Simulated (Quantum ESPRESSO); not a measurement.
# GdB6: parallel and opposed starts, part 2 of 3

Does GdB6 prefer parallel or opposed moments, or none?

Quantum ESPRESSO 7.5; PBE with U = 6 eV on Gd f (atomic projectors); plane waves with SSSP 1.3 efficiency PBE potentials, no spin-orbit coupling.

So far, absolute magnetization (μB): step 2 (run 1 (ferro +)) 7.18.

## (3) Run 2 (antiferro q=(0,1/2,1/2) +−)

This order needs a doubled cell of 14 atoms. The wavevector q is in fractions of the reciprocal vectors of the crystal's primitive cell, as the cells of these inputs are built from it; moments change sign between cells as cos(2π q·R).

File pw.in:

```
&CONTROL
  calculation = 'scf'
  prefix = 'pwscf'
  outdir = './tmp'
  pseudo_dir = './pseudo'
  disk_io = 'nowf'
/
&SYSTEM
  ibrav = 0
  celldm(1) = 8
  nat = 14
  ntyp = 3
  ecutwfc = 50
  ecutrho = 400
  nbnd = 51
  occupations = 'smearing'
  smearing = 'fd'
  degauss = 0.00367493
  nspin = 2
  starting_magnetization(1) = 0.3889
  starting_magnetization(2) = -0.3889
  starting_magnetization(3) = 0
/
&ELECTRONS
  conv_thr = 2.8d-08
  electron_maxstep = 150
  mixing_beta = 0.3
/
ATOMIC_SPECIES
Gd1   157.2500 Gd.paw.z_18.atompaw.wentzcovitch.v1.2.upf
Gd2   157.2500 Gd.paw.z_18.atompaw.wentzcovitch.v1.2.upf
B      10.8100 b_pbe_v1.4.uspp.F.UPF
CELL_PARAMETERS alat
   0.9713192280576    0.0000000000000    0.0000000000000
   0.0000000000000    1.9426384561153    0.0000000000000
   0.0000000000000    0.9713192280576    0.9713192280576
ATOMIC_POSITIONS crystal
Gd1     0.0000000000    0.0000000000    0.0000000000
Gd2     0.0000000000    0.5000000000    0.0000000000
B       0.2070000000    0.0000000000    0.5000000000
B       0.2070000000    0.5000000000    0.5000000000
B       0.5000000000    0.8535000000    0.5000000000
B       0.5000000000    0.3535000000    0.5000000000
B       0.7930000000    0.0000000000    0.5000000000
B       0.7930000000    0.5000000000    0.5000000000
B       0.5000000000    0.1465000000    0.5000000000
B       0.5000000000    0.6465000000    0.5000000000
B       0.5000000000    0.1465000000    0.2070000000
B       0.5000000000    0.6465000000    0.2070000000
B       0.5000000000    0.8535000000    0.7930000000
B       0.5000000000    0.3535000000    0.7930000000
K_POINTS automatic
8 4 8 0 0 0
HUBBARD {atomic}
U Gd1-4f 6.0000
U Gd2-4f 6.0000
```

Started as:

```console
OMP_NUM_THREADS=1 mpirun -n 4 pw.x -nk 4 -in pw.in > pw.out
```

The program printed:

```text
[banner, memory and clock lines left out]
Program PWSCF v.7.5 starts

     file Gd.paw.z_18.atompaw.wentzcovitch.v1.2.upf: wavefunction(s)  6S 0P 5D 0D 4F 0F renormalized
     file Gd.paw.z_18.atompaw.wentzcovitch.v1.2.upf: wavefunction(s)  6S 0P 5D 0D 4F 0F renormalized
     Message from routine setup:
     using ibrav=0 with symmetry is DISCOURAGED, use correct ibrav instead

     bravais-lattice index     =            0
     lattice parameter (alat)  =       8.0000  a.u.
     unit-cell volume          =     938.3955 (a.u.)^3
     number of atoms/cell      =           14
     number of atomic types    =            3
     number of electrons       =        72.00
     number of Kohn-Sham states=           51
     kinetic-energy cutoff     =      50.0000  Ry
     charge density cutoff     =     400.0000  Ry
     scf convergence threshold =      2.8E-08
     mixing beta               =       0.3000
     number of iterations used =            8  plain     mixing
     Exchange-correlation=  SLA  PW   PBX  PBC
                           (   1   4   3   4   0   0   0)
     Hubbard projectors: atomic
     Hubbard parameters of DFT+U (Dudarev formulation) in eV:
     U(Gd1-4f) =  6.0000
     U(Gd2-4f) =  6.0000

     Internal variables: lda_plus_u =T, lda_plus_u_kind = 0

     Internal variables: orbital_resolved =F, hub_pot_fix =F, apply_U = F

     celldm(1)=   8.000000  celldm(2)=   0.000000  celldm(3)=   0.000000
     celldm(4)=   0.000000  celldm(5)=   0.000000  celldm(6)=   0.000000

     crystal axes: (cart. coord. in units of alat)
               a(1) = (   0.971319   0.000000   0.000000 )
               a(2) = (   0.000000   1.942638   0.000000 )
               a(3) = (   0.000000   0.971319   0.971319 )

     reciprocal axes: (cart. coord. in units 2 pi/alat)
               b(1) = (  1.029528  0.000000  0.000000 )
               b(2) = (  0.000000  0.514764 -0.514764 )
               b(3) = (  0.000000  0.000000  1.029528 )

     PseudoPot. # 1 for Gd read from file:
     Gd.paw.z_18.atompaw.wentzcovitch.v1.2.upf
     Pseudo is Projector augmented-wave + core cor, Zval = 18.0

     PseudoPot. # 2 for Gd read from file:
     Gd.paw.z_18.atompaw.wentzcovitch.v1.2.upf
     Pseudo is Projector augmented-wave + core cor, Zval = 18.0

     PseudoPot. # 3 for B  read from file:
     b_pbe_v1.4.uspp.F.UPF
     Pseudo is Ultrasoft + core correction, Zval =  3.0

     atomic species   valence    mass     pseudopotential
     Gd1              18.00   157.25000     Gd( 1.00)
     Gd2              18.00   157.25000     Gd( 1.00)
     B                 3.00    10.81000     B ( 1.00)

     Starting magnetic structure
     atomic species   magnetization
     Gd1             0.389
     Gd2            -0.389
     B               0.000

     16 Sym. Ops., with inversion, found

   Cartesian axes

     site n.     atom                  positions (alat units)
         1        Gd1    tau(   1) = (   0.0000000   0.0000000   0.0000000  )
         2        Gd2    tau(   2) = (   0.0000000   0.9713192   0.0000000  )
         3        B      tau(   3) = (   0.2010631   0.4856596   0.4856596  )
         4        B      tau(   4) = (   0.2010631   1.4569788   0.4856596  )
         5        B      tau(   5) = (   0.4856596   2.1437015   0.4856596  )
         6        B      tau(   6) = (   0.4856596   1.1723823   0.4856596  )
         7        B      tau(   7) = (   0.7702561   0.4856596   0.4856596  )
         8        B      tau(   8) = (   0.7702561   1.4569788   0.4856596  )
         9        B      tau(   9) = (   0.4856596   0.7702561   0.4856596  )
        10        B      tau(  10) = (   0.4856596   1.7415754   0.4856596  )
        11        B      tau(  11) = (   0.4856596   0.4856596   0.2010631  )
        12        B      tau(  12) = (   0.4856596   1.4569788   0.2010631  )
        13        B      tau(  13) = (   0.4856596   2.4282981   0.7702561  )
        14        B      tau(  14) = (   0.4856596   1.4569788   0.7702561  )

     number of k points=    45  Fermi-Dirac smearing, width (Ry)=  0.0037
                       cart. coord. in units 2pi/alat
        k(    1) = (   0.0000000   0.0000000   0.0000000), wk =   0.0039062
        k(    2) = (   0.0000000   0.0000000   0.1286910), wk =   0.0156250
        k(    3) = (   0.0000000   0.0000000   0.2573819), wk =   0.0156250
        k(    4) = (   0.0000000   0.0000000   0.3860729), wk =   0.0156250
        k(    5) = (   0.0000000   0.0000000  -0.5147638), wk =   0.0039062
        [... 40 further k-points ...]

     Dense  grid:   126673 G-vectors     FFT dimensions: (  50, 100,  72)

     Smooth grid:    44703 G-vectors     FFT dimensions: (  36,  72,  50)

     Generating pointlists ...
     new r_m :   0.2952 (alat units)  2.3616 (a.u.) for type    1
     new r_m :   0.2952 (alat units)  2.3616 (a.u.) for type    2
     new r_m :   0.1659 (alat units)  1.3270 (a.u.) for type    3

     Initial potential from superposition of free atoms

     starting charge      71.9863, renormalised to      72.0000

     STARTING HUBBARD OCCUPATIONS:

     =================== HUBBARD OCCUPATIONS ===================
     ------------------------ ATOM    1 ------------------------
     Tr[ns(  1)] (up, down, total) =   7.00000  0.00000  7.00000
     Atomic magnetic moment for atom   1 =   7.00000
     [... lines left out ...]
     ------------------------ ATOM    2 ------------------------
     Tr[ns(  2)] (up, down, total) =   0.00000  7.00000  7.00000
     Atomic magnetic moment for atom   2 =  -7.00000
     [... lines left out ...]
     Number of occupied Hubbard levels =   14.0000

     Atomic wfc used for Hubbard projectors are NOT orthogonalized

     Starting wfcs are  112 randomized atomic wfcs
     Checking if some PAW data can be deallocated...

     Self-consistent Calculation

     iteration #  1     ecut=    50.00 Ry     beta= 0.30
     Davidson diagonalization with overlap
     ethr =  1.00E-02,  avg # of iterations =  2.3

     =================== HUBBARD OCCUPATIONS ===================
     ------------------------ ATOM    1 ------------------------
     Tr[ns(  1)] (up, down, total) =   7.00491  0.01998  7.02489
     Atomic magnetic moment for atom   1 =   6.98493
     [... lines left out ...]
     ------------------------ ATOM    2 ------------------------
     Tr[ns(  2)] (up, down, total) =   0.01943  7.00412  7.02356
     Atomic magnetic moment for atom   2 =  -6.98469
     [... lines left out ...]
     Number of occupied Hubbard levels =   14.0484

     total energy              =   -1444.67324098 Ry
     estimated scf accuracy    <       3.02029405 Ry

     total magnetization       =     0.00 Bohr mag/cell
     absolute magnetization    =    14.42 Bohr mag/cell

     iteration #  2     ecut=    50.00 Ry     beta= 0.30
     Davidson diagonalization with overlap
     ethr =  4.19E-03,  avg # of iterations =  2.0

     total energy              =   -1444.88471585 Ry
     estimated scf accuracy    <       0.60620140 Ry

     total magnetization       =    -0.01 Bohr mag/cell
     absolute magnetization    =    14.57 Bohr mag/cell

     [... further iterations left out ...]

     iteration # 13     ecut=    50.00 Ry     beta= 0.30
     Davidson diagonalization with overlap
     ethr =  4.26E-10,  avg # of iterations =  5.8

     total energy              =   -1445.10302208 Ry
     estimated scf accuracy    <       0.00000007 Ry

     total magnetization       =     0.00 Bohr mag/cell
     absolute magnetization    =    14.44 Bohr mag/cell

     iteration # 14     ecut=    50.00 Ry     beta= 0.30
     Davidson diagonalization with overlap
     ethr =  9.91E-11,  avg # of iterations =  4.4

     Magnetic moment per site  (integrated on atomic sphere of radius R)
     atom   1 (R=0.295)  charge= 15.4648  magn=  7.0693
     atom   2 (R=0.295)  charge= 15.4649  magn= -7.0693
     atom   3 (R=0.166)  charge=  1.3656  magn= -0.0000
     atom   4 (R=0.166)  charge=  1.3656  magn= -0.0000
     atom   5 (R=0.166)  charge=  1.3651  magn= -0.0000
     atom   6 (R=0.166)  charge=  1.3651  magn=  0.0000
     atom   7 (R=0.166)  charge=  1.3656  magn= -0.0000
     atom   8 (R=0.166)  charge=  1.3656  magn= -0.0000
     atom   9 (R=0.166)  charge=  1.3651  magn= -0.0000
     atom  10 (R=0.166)  charge=  1.3651  magn=  0.0000
     atom  11 (R=0.166)  charge=  1.3652  magn= -0.0000
     atom  12 (R=0.166)  charge=  1.3652  magn= -0.0000
     atom  13 (R=0.166)  charge=  1.3652  magn= -0.0000
     atom  14 (R=0.166)  charge=  1.3652  magn= -0.0000

     End of self-consistent calculation

     =================== HUBBARD OCCUPATIONS ===================
     ------------------------ ATOM    1 ------------------------
     Tr[ns(  1)] (up, down, total) =   7.01083  0.05155  7.06238
     Atomic magnetic moment for atom   1 =   6.95927
     [... lines left out ...]
     ------------------------ ATOM    2 ------------------------
     Tr[ns(  2)] (up, down, total) =   0.05157  7.01082  7.06239
     Atomic magnetic moment for atom   2 =  -6.95926
     [... lines left out ...]
     Number of occupied Hubbard levels =   14.1248

     [... lines left out ...]
     the Fermi energy is    12.7567 ev

!    total energy              =   -1445.10302212 Ry
     estimated scf accuracy    <       0.00000002 Ry
     smearing contrib. (-TS)   =      -0.00072505 Ry
     internal energy E=F+TS    =   -1445.10229708 Ry

     The total energy is F=E-TS. E is the sum of the following terms:
     one-electron contribution =    -171.07749265 Ry
     hartree contribution      =     132.10271901 Ry
     xc contribution           =     -83.69278121 Ry
     ewald contribution        =    -391.44500681 Ry
     Hubbard energy            =       0.01778125 Ry
     one-center paw contrib.   =    -931.00751666 Ry

     total magnetization       =    -0.00 Bohr mag/cell
     absolute magnetization    =    14.44 Bohr mag/cell

     convergence has been achieved in  14 iterations
```

Wall time 9.4 min (4 MPI ranks of Arm Neoverse N1, shared host); peak memory 2.2 GiB.

Spin moment in the atom's sphere by atom:

```
atom  spin moment in the atom's sphere (μB)
 Gd1                                   7.07
 Gd2                                  -7.07
  B3                                   0.00
  B4                                   0.00
  B5                                   0.00
  B6                                   0.00
  B7                                   0.00
  B8                                   0.00
  B9                                   0.00
 B10                                   0.00
 B11                                   0.00
 B12                                   0.00
 B13                                   0.00
 B14                                   0.00
```

Read from the output:

- smearing term TS: 0.009865 eV
- magnetization: 0 μB
- absolute magnetization: 14.44 μB
- final state: antiferromagnetic

## (4) Start 3: antiferro q=(1/2,1/2,1/2) +−

The cell is doubled to 14 atoms to hold this order.

File pw.in:

```
&CONTROL
  calculation = 'scf'
  prefix = 'pwscf'
  outdir = './tmp'
  pseudo_dir = './pseudo'
  disk_io = 'nowf'
/
&SYSTEM
  ibrav = 0
  celldm(1) = 8
  nat = 14
  ntyp = 3
  ecutwfc = 50
  ecutrho = 400
  nbnd = 51
  occupations = 'smearing'
  smearing = 'fd'
  degauss = 0.00367493
  nspin = 2
  starting_magnetization(1) = 0.3889
  starting_magnetization(2) = -0.3889
  starting_magnetization(3) = 0
/
&ELECTRONS
  conv_thr = 2.8d-08
  electron_maxstep = 150
  mixing_beta = 0.3
/
ATOMIC_SPECIES
Gd1   157.2500 Gd.paw.z_18.atompaw.wentzcovitch.v1.2.upf
Gd2   157.2500 Gd.paw.z_18.atompaw.wentzcovitch.v1.2.upf
B      10.8100 b_pbe_v1.4.uspp.F.UPF
CELL_PARAMETERS alat
   1.9426384561153    0.0000000000000    0.0000000000000
   0.9713192280576    0.9713192280576    0.0000000000000
   0.9713192280576    0.0000000000000    0.9713192280576
ATOMIC_POSITIONS crystal
Gd1     0.0000000000    0.0000000000    0.0000000000
Gd2     0.5000000000    0.0000000000    0.0000000000
B       0.6035000000    0.5000000000    0.5000000000
B       0.1035000000    0.5000000000    0.5000000000
B       0.8965000000    0.2070000000    0.5000000000
B       0.3965000000    0.2070000000    0.5000000000
B       0.8965000000    0.5000000000    0.5000000000
B       0.3965000000    0.5000000000    0.5000000000
B       0.6035000000    0.7930000000    0.5000000000
B       0.1035000000    0.7930000000    0.5000000000
B       0.8965000000    0.5000000000    0.2070000000
B       0.3965000000    0.5000000000    0.2070000000
B       0.6035000000    0.5000000000    0.7930000000
B       0.1035000000    0.5000000000    0.7930000000
K_POINTS automatic
4 8 8 0 0 0
HUBBARD {atomic}
U Gd1-4f 6.0000
U Gd2-4f 6.0000
```

The program printed:

```text
     [... lines left out ...]
Program PWSCF v.7.5 starts
     [... lines left out ...]
     number of atoms/cell      =           14
     [... lines left out ...]
     number of electrons       =        72.00
     number of Kohn-Sham states=           51
     kinetic-energy cutoff     =      50.0000  Ry
     charge density cutoff     =     400.0000  Ry
     scf convergence threshold =      2.8E-08
     [... lines left out ...]
     48 Sym. Ops., with inversion, found
     [... lines left out ...]
     number of k points=    19  Fermi-Dirac smearing, width (Ry)=  0.0037
     [... lines left out ...]
     iteration # 14     ecut=    50.00 Ry     beta= 0.30
     [... lines left out ...]
     Magnetic moment per site  (integrated on atomic sphere of radius R)
     atom   1 (R=0.295)  charge= 15.4640  magn=  7.0677
     atom   2 (R=0.295)  charge= 15.4640  magn= -7.0677
     atom   3 (R=0.166)  charge=  1.3655  magn=  0.0000
     atom   4 (R=0.166)  charge=  1.3655  magn= -0.0000
     atom   5 (R=0.166)  charge=  1.3657  magn= -0.0000
     atom   6 (R=0.166)  charge=  1.3657  magn= -0.0000
     atom   7 (R=0.166)  charge=  1.3655  magn= -0.0000
     atom   8 (R=0.166)  charge=  1.3655  magn=  0.0000
     atom   9 (R=0.166)  charge=  1.3657  magn= -0.0000
     atom  10 (R=0.166)  charge=  1.3657  magn= -0.0000
     atom  11 (R=0.166)  charge=  1.3657  magn= -0.0000
     atom  12 (R=0.166)  charge=  1.3657  magn= -0.0000
     atom  13 (R=0.166)  charge=  1.3657  magn= -0.0000
     atom  14 (R=0.166)  charge=  1.3657  magn= -0.0000
     [... lines left out ...]
     Tr[ns(  1)] (up, down, total) =   7.01084  0.04980  7.06064
     [... lines left out ...]
     Tr[ns(  2)] (up, down, total) =   0.04980  7.01084  7.06063
     [... lines left out ...]
     the Fermi energy is    12.7915 ev
!    total energy              =   -1445.10256168 Ry
     estimated scf accuracy    <          8.1E-09 Ry
     smearing contrib. (-TS)   =      -0.00078163 Ry
     [... lines left out ...]
     total magnetization       =     0.00 Bohr mag/cell
     absolute magnetization    =    14.41 Bohr mag/cell
     convergence has been achieved in  14 iterations
```

The job ended after 5.9 min (4 MPI ranks; peak memory 2 GiB; 24 min of CPU time).

Spin moment in the atom's sphere by atom:

(Unchanged from step 3.)

Numbers from this step:

```
smearing term TS       : 0.01063 eV
magnetization          : 0 μB
absolute magnetization : 14.40 μB
final state            : antiferromagnetic
```

(Continued in part 3 of 3.)

[Logs and program files are shortened in this print: banners, set-up blocks, solver, clock and traceback lines can be left out without a mark of their own.]

[Logs are printed without paths, hosts, clocks, repeated set-up lines and the standing remarks that a program may print on its own settings, such as how far it seeks lower states.]

[Hosts, paths, dates, database ids (printed as entryN), source tags and the programs' standing remarks are cut or masked in the printed files.]

[Where a cell is said to come from a database of computed structures, the database is the Materials Project.]
